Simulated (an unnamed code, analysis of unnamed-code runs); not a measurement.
# Preparing SrAl2S4 (Cccm) as a host crystal, part 2 of 3

Aim: the runs on the perfect crystal SrAl2S4 (Cccm) that a defect calculation needs first.

unnamed code; plane-wave PAW DFT, PBEsol; single point of the host's primitive cell on a dense mesh (the session's first sound run).

So far: Set-up; Primitive cell on a dense mesh; Self-consistent run.

## Step 4: Defect free supercell relaxed from its symmetric sites

This cell, the one that will hold the defects, is built from the relaxed host. Its coarser k-points can move the atoms a little, so it is relaxed from the symmetric sites, as the reference for the test of stability.

This step: plane-wave PAW DFT, PBEsol; relaxation of the defect-free supercell from its symmetric sites (unnamed code).

Contents of pristine.symmetric/input.yaml:

```yaml
crystal:
  lattice:
    - [0.0, 10.3668170904, 10.4147745214]
    - [5.9170856315, 0.0, 10.4147745214]
    - [5.9170856315, 10.3668170904, 0.0]
  atoms:
    - { symbol: Sr, position: [0.375, 0.875, 0.125] }
    - { symbol: Sr, position: [0.375, 0.875, 0.625] }
    - { symbol: Sr, position: [0.875, 0.375, 0.125] }
    - { symbol: Sr, position: [0.875, 0.375, 0.625] }
    - { symbol: Sr, position: [0.125, 0.625, 0.375] }
    - { symbol: Sr, position: [0.125, 0.625, 0.875] }
    - { symbol: Sr, position: [0.625, 0.125, 0.375] }
    - { symbol: Sr, position: [0.625, 0.125, 0.875] }
    - { symbol: Al, position: [0.1186093923, 0.8813906077, 0.1198136814] }
    - { symbol: Al, position: [0.1186093923, 0.8813906077, 0.6198136814] }
    - { symbol: Al, position: [0.6186093923, 0.3813906077, 0.1198136814] }
    - { symbol: Al, position: [0.6186093923, 0.3813906077, 0.6198136814] }
    - { symbol: Al, position: [0.3813906077, 0.6186093923, 0.3801863186] }
    - { symbol: Al, position: [0.3813906077, 0.6186093923, 0.8801863186] }
    - { symbol: Al, position: [0.8813906077, 0.1186093923, 0.3801863186] }
    - { symbol: Al, position: [0.8813906077, 0.1186093923, 0.8801863186] }
    - { symbol: Al, position: [0.3698136814, 0.1301863186, 0.3686093923] }
    - { symbol: Al, position: [0.3698136814, 0.1301863186, 0.8686093923] }
    - { symbol: Al, position: [0.8698136814, 0.6301863186, 0.3686093923] }
    - { symbol: Al, position: [0.8698136814, 0.6301863186, 0.8686093923] }
    - { symbol: Al, position: [0.1301863186, 0.3698136814, 0.1313906077] }
    - { symbol: Al, position: [0.1301863186, 0.3698136814, 0.6313906077] }
    - { symbol: Al, position: [0.6301863186, 0.8698136814, 0.1313906077] }
    - { symbol: Al, position: [0.6301863186, 0.8698136814, 0.6313906077] }
    - { symbol: S, position: [0.3236361532, 0.6763638468, 0.0910671662] }
    - { symbol: S, position: [0.3236361532, 0.6763638468, 0.5910671662] }
    - { symbol: S, position: [0.8236361532, 0.1763638468, 0.0910671662] }
    - { symbol: S, position: [0.8236361532, 0.1763638468, 0.5910671662] }
    - { symbol: S, position: [0.1763638468, 0.8236361532, 0.4089328338] }
    - { symbol: S, position: [0.1763638468, 0.8236361532, 0.9089328338] }
    - { symbol: S, position: [0.6763638468, 0.3236361532, 0.4089328338] }
    - { symbol: S, position: [0.6763638468, 0.3236361532, 0.9089328338] }
    - { symbol: S, position: [0.3410671662, 0.1589328338, 0.0736361532] }
    - { symbol: S, position: [0.3410671662, 0.1589328338, 0.5736361532] }
    - { symbol: S, position: [0.8410671662, 0.6589328338, 0.0736361532] }
    - { symbol: S, position: [0.8410671662, 0.6589328338, 0.5736361532] }
    - { symbol: S, position: [0.1589328338, 0.3410671662, 0.4263638468] }
    - { symbol: S, position: [0.1589328338, 0.3410671662, 0.9263638468] }
    - { symbol: S, position: [0.6589328338, 0.8410671662, 0.4263638468] }
    - { symbol: S, position: [0.6589328338, 0.8410671662, 0.9263638468] }
    - { symbol: S, position: [0.4174309579, 0.9174309579, 0.3325690421] }
    - { symbol: S, position: [0.4174309579, 0.9174309579, 0.8325690421] }
    - { symbol: S, position: [0.9174309579, 0.4174309579, 0.3325690421] }
    - { symbol: S, position: [0.9174309579, 0.4174309579, 0.8325690421] }
    - { symbol: S, position: [0.0825690421, 0.0825690421, 0.1674309579] }
    - { symbol: S, position: [0.0825690421, 0.0825690421, 0.6674309579] }
    - { symbol: S, position: [0.5825690421, 0.5825690421, 0.1674309579] }
    - { symbol: S, position: [0.5825690421, 0.5825690421, 0.6674309579] }
    - { symbol: S, position: [0.0825690421, 0.5825690421, 0.1674309579] }
    - { symbol: S, position: [0.0825690421, 0.5825690421, 0.6674309579] }
    - { symbol: S, position: [0.5825690421, 0.0825690421, 0.1674309579] }
    - { symbol: S, position: [0.5825690421, 0.0825690421, 0.6674309579] }
    - { symbol: S, position: [0.4174309579, 0.4174309579, 0.3325690421] }
    - { symbol: S, position: [0.4174309579, 0.4174309579, 0.8325690421] }
    - { symbol: S, position: [0.9174309579, 0.9174309579, 0.3325690421] }
    - { symbol: S, position: [0.9174309579, 0.9174309579, 0.8325690421] }
basis:
  ecutwfc: 420
  xc_grid: 2
hamiltonian:
  xc: pbesol
kpoints:
  mp_grid: { grid: [1, 1, 1] }
scf:
  occupations: { method: fermi_dirac, width: 0.01 }
  max_iter: 80
output:
  forces: true
relax:
  f_tol: 0.01
  max_steps: 60
  escape_saddle: false
checkpoint:
  write: "../pristine.symmetric.run"
  compress: false
  write_wavefunctions: false
  write_every: 100000
```

Run with:

```
$ dft run input.yaml --threads 4 --pin off --max-ram 7536MiB --backend cpu --events-out ev --progress --plain --runs-dir out
```

Numbers of over 12 decimals in the logs are rounded to 6 here.

The program printed:

```text
[... repeated set-up lines and file paths are left out, and long positions are rounded to six places ...]
[...]
Crystal: 56 atoms, lattice volume = 1277.713 Å³
Basis set: ecut = 420 eV, 24919 PW (Γ), exchange–correlation on 200×162×160 points (8 copies of the dense FFT grid, shifted against one another)
Bands: 216, of which v1, the nominal top of the filled ones, is band 160 counted from 1 (159 counted from 0)
Symmetry: 32 space group operations
[...]
k-points: 1
[...]
SCF iter   1: F=—  HF=-64729.585362 eV  |F-HF|=—  |Δ(HF+E_count)|=         —  Δρ=3.70e-3  dr2=2.77e-1  ethr=1.77e-3  ⟨swp⟩=8.0  Hψ=1158  notcnv=0  defer=29
[...]
SCF iter   6: F=-64729.510860 eV  HF=-64729.510860 eV  |F-HF|=2.51e-7  |Δ(HF+E_count)|=   2.26e-6  Δρ=2.58e-6  dr2=1.13e-7  ethr=5.55e-10  ⟨swp⟩=2.0  Hψ=705  notcnv=0
SCF 1 converged in 6 iterations: F = -64729.510860 eV  dr2 = 1.13e-7
[...]
relax step   1: F+E_penalty+E_count = -64729.51085989 eV  Δ(F+E_penalty+E_count) = +0.000e0 eV  max|allowed force component| = 1.447e-2 eV/Å  Δτ_max = 0.0000 Å  (6 SCF iters, dr2 threshold 2.50e-6 eV, accepted)
[...]
iter 1 solved again at ethr=8.42e-9 eV; its pass at ethr=3.10e-3 eV (dr2=2.70e-5 eV) is discarded
[...]
SCF iter   4: F=-64729.511026 eV  HF=-64729.511026 eV  |F-HF|=1.67e-8  |Δ(HF+E_count)|=   5.62e-8  Δρ=9.16e-7  dr2=1.51e-8  ethr=3.13e-11  ⟨swp⟩=4.0  Hψ=665  notcnv=0
SCF 2 converged in 4 iterations: F = -64729.511026 eV  dr2 = 1.51e-8
relax step   2: F+E_penalty+E_count = -64729.51102586 eV  Δ(F+E_penalty+E_count) = -1.660e-4 eV  max|allowed force component| = 9.094e-3 eV/Å  Δτ_max = 0.0012 Å  (4 SCF iters, accepted)
SCF converged after 4 iterations
Free energy (F): -64729.511026 eV
[...]
Internal energy: -64729.511026 eV  (E = F + TS)
E sigma→0 (E₀):  -64729.511026 eV
Fermi energy:    6.337399 eV
[...]
--- Forces (eV/Å), atoms counted from 1 ---
  atom   1  Sr     0.00000000    -0.00000000    -0.00000000
  atom   2  Sr    -0.00000000    -0.00000000    -0.00000000
  atom   3  Sr     0.00000000    -0.00000000     0.00000000
  atom   4  Sr     0.00000000     0.00000000    -0.00000000
  atom   5  Sr     0.00000000    -0.00000000     0.00000000
  atom   6  Sr    -0.00000000    -0.00000000     0.00000000
  atom   7  Sr     0.00000000     0.00000000     0.00000000
  atom   8  Sr     0.00000000     0.00000000     0.00000000
  atom   9  Al     0.00160917     0.00909401     0.00000000
  atom  10  Al     0.00160917     0.00909401     0.00000000
  atom  11  Al     0.00160917     0.00909401    -0.00000000
  atom  12  Al     0.00160917     0.00909401     0.00000000
  atom  13  Al    -0.00160917    -0.00909401     0.00000000
  atom  14  Al    -0.00160917    -0.00909401    -0.00000000
  atom  15  Al    -0.00160917    -0.00909401     0.00000000
  atom  16  Al    -0.00160917    -0.00909401     0.00000000
  atom  17  Al    -0.00160917     0.00909401     0.00000000
  atom  18  Al    -0.00160917     0.00909401     0.00000000
  atom  19  Al    -0.00160917     0.00909401     0.00000000
  atom  20  Al    -0.00160917     0.00909401    -0.00000000
  atom  21  Al     0.00160917    -0.00909401     0.00000000
  atom  22  Al     0.00160917    -0.00909401     0.00000000
  atom  23  Al     0.00160917    -0.00909401    -0.00000000
  atom  24  Al     0.00160917    -0.00909401    -0.00000000
  atom  25  S      0.00408881    -0.00353473     0.00000000
  atom  26  S      0.00408881    -0.00353473     0.00000000
  atom  27  S      0.00408881    -0.00353473     0.00000000
  atom  28  S      0.00408881    -0.00353473    -0.00000000
  atom  29  S     -0.00408881     0.00353473    -0.00000000
  atom  30  S     -0.00408881     0.00353473     0.00000000
  atom  31  S     -0.00408881     0.00353473    -0.00000000
  atom  32  S     -0.00408881     0.00353473     0.00000000
  atom  33  S     -0.00408881    -0.00353473     0.00000000
  atom  34  S     -0.00408881    -0.00353473    -0.00000000
  atom  35  S     -0.00408881    -0.00353473     0.00000000
  atom  36  S     -0.00408881    -0.00353473     0.00000000
  atom  37  S      0.00408881     0.00353473    -0.00000000
  atom  38  S      0.00408881     0.00353473     0.00000000
  atom  39  S      0.00408881     0.00353473     0.00000000
  atom  40  S      0.00408881     0.00353473     0.00000000
[...]
atom  45  S      0.00000000     0.00000000     0.00197546
  atom  46  S      0.00000000     0.00000000     0.00197546
  atom  47  S      0.00000000     0.00000000     0.00197546
  atom  48  S      0.00000000    -0.00000000     0.00197546
  atom  49  S      0.00000000    -0.00000000     0.00197546
  atom  50  S      0.00000000    -0.00000000     0.00197546
  atom  51  S      0.00000000     0.00000000     0.00197546
  atom  52  S     -0.00000000     0.00000000     0.00197546
  atom  53  S      0.00000000     0.00000000    -0.00197546
  atom  54  S      0.00000000    -0.00000000    -0.00197546
  atom  55  S      0.00000000     0.00000000    -0.00197546
  atom  56  S      0.00000000     0.00000000    -0.00197546
  max |Σ_I F_I| component: 1.21e-17 eV/Å
--- Relaxed structure (2 steps of the walk, 2 accepted, 0 SCFs on fresh bases) ---
  F+E_penalty+E_count = -64729.51102586 eV   max|allowed force component| = 9.094e-3 eV/Å
  atoms:
    - { symbol: Sr, position: [0.375, 0.875, 0.125] }
    - { symbol: Sr, position: [0.375, 0.875, 0.625] }
    - { symbol: Sr, position: [0.875, 0.375, 0.125] }
    - { symbol: Sr, position: [0.875, 0.375, 0.625] }
    - { symbol: Sr, position: [0.125, 0.625, 0.375] }
    - { symbol: Sr, position: [0.125, 0.625, 0.875] }
    - { symbol: Sr, position: [0.625, 0.125, 0.375] }
    - { symbol: Sr, position: [0.625, 0.125, 0.875] }
    - { symbol: Al, position: [0.118716, 0.881284, 0.119806] }
    - { symbol: Al, position: [0.118716, 0.881284, 0.619806] }
    - { symbol: Al, position: [0.618716, 0.381284, 0.119806] }
    - { symbol: Al, position: [0.618716, 0.381284, 0.619806] }
    - { symbol: Al, position: [0.381284, 0.618716, 0.380194] }
    - { symbol: Al, position: [0.381284, 0.618716, 0.880194] }
    - { symbol: Al, position: [0.881284, 0.118716, 0.380194] }
    - { symbol: Al, position: [0.881284, 0.118716, 0.880194] }
    - { symbol: Al, position: [0.369806, 0.130194, 0.368716] }
    - { symbol: Al, position: [0.369806, 0.130194, 0.868716] }
    - { symbol: Al, position: [0.869806, 0.630194, 0.368716] }
    - { symbol: Al, position: [0.869806, 0.630194, 0.868716] }
    - { symbol: Al, position: [0.130194, 0.369806, 0.131284] }
    - { symbol: Al, position: [0.130194, 0.369806, 0.631284] }
    - { symbol: Al, position: [0.630194, 0.869806, 0.131284] }
    - { symbol: Al, position: [0.630194, 0.869806, 0.631284] }
    - { symbol: S, position: [0.323702, 0.676298, 0.091058] }
    - { symbol: S, position: [0.323702, 0.676298, 0.591058] }
    - { symbol: S, position: [0.823702, 0.176298, 0.091058] }
    - { symbol: S, position: [0.823702, 0.176298, 0.591058] }
    - { symbol: S, position: [0.176298, 0.823702, 0.408942] }
    - { symbol: S, position: [0.176298, 0.823702, 0.908942] }
    - { symbol: S, position: [0.676298, 0.323702, 0.408942] }
    - { symbol: S, position: [0.676298, 0.323702, 0.908942] }
    - { symbol: S, position: [0.341058, 0.158942, 0.073702] }
    - { symbol: S, position: [0.341058, 0.158942, 0.573702] }
    - { symbol: S, position: [0.841058, 0.658942, 0.073702] }
    - { symbol: S, position: [0.841058, 0.658942, 0.573702] }
    - { symbol: S, position: [0.158942, 0.341058, 0.426298] }
    - { symbol: S, position: [0.158942, 0.341058, 0.926298] }
    - { symbol: S, position: [0.658942, 0.841058, 0.426298] }
    - { symbol: S, position: [0.658942, 0.841058, 0.926298] }
    - { symbol: S, position: [0.417463, 0.917463, 0.332537] }
    - { symbol: S, position: [0.417463, 0.917463, 0.832537] }
    - { symbol: S, position: [0.917463, 0.417463, 0.332537] }
    - { symbol: S, position: [0.917463, 0.417463, 0.832537] }
    - { symbol: S, position: [0.082537, 0.082537, 0.167463] }
    - { symbol: S, position: [0.082537, 0.082537, 0.667463] }
    - { symbol: S, position: [0.582537, 0.582537, 0.167463] }
    - { symbol: S, position: [0.582537, 0.582537, 0.667463] }
    - { symbol: S, position: [0.082537, 0.582537, 0.167463] }
    - { symbol: S, position: [0.082537, 0.582537, 0.667463] }
    - { symbol: S, position: [0.582537, 0.082537, 0.167463] }
    - { symbol: S, position: [0.582537, 0.082537, 0.667463] }
    - { symbol: S, position: [0.417463, 0.417463, 0.332537] }
    - { symbol: S, position: [0.417463, 0.417463, 0.832537] }
    - { symbol: S, position: [0.917463, 0.917463, 0.332537] }
    - { symbol: S, position: [0.917463, 0.917463, 0.832537] }
```

Wall time 10 s (4 threads of Arm Neoverse V1, shared host); peak memory 1.3 GiB; 38 s of CPU time.

No atom moved by 0.005 Å in the relaxation.

[end of part 2 of 3]

[Logs are printed without paths, hosts, clocks, repeated set-up lines and the standing remarks that a program may print on its own settings, such as how far it seeks lower states.]

[Hosts, paths, dates, database ids (printed as entryN), source tags and the programs' standing remarks are cut or masked in the printed files.]

[Runs of the host that timed out are not shown.]

[For some hosts the program warned that the k-mesh of the response run may be too coarse for force constants and the static dielectric constant; such warnings are not always shown.]
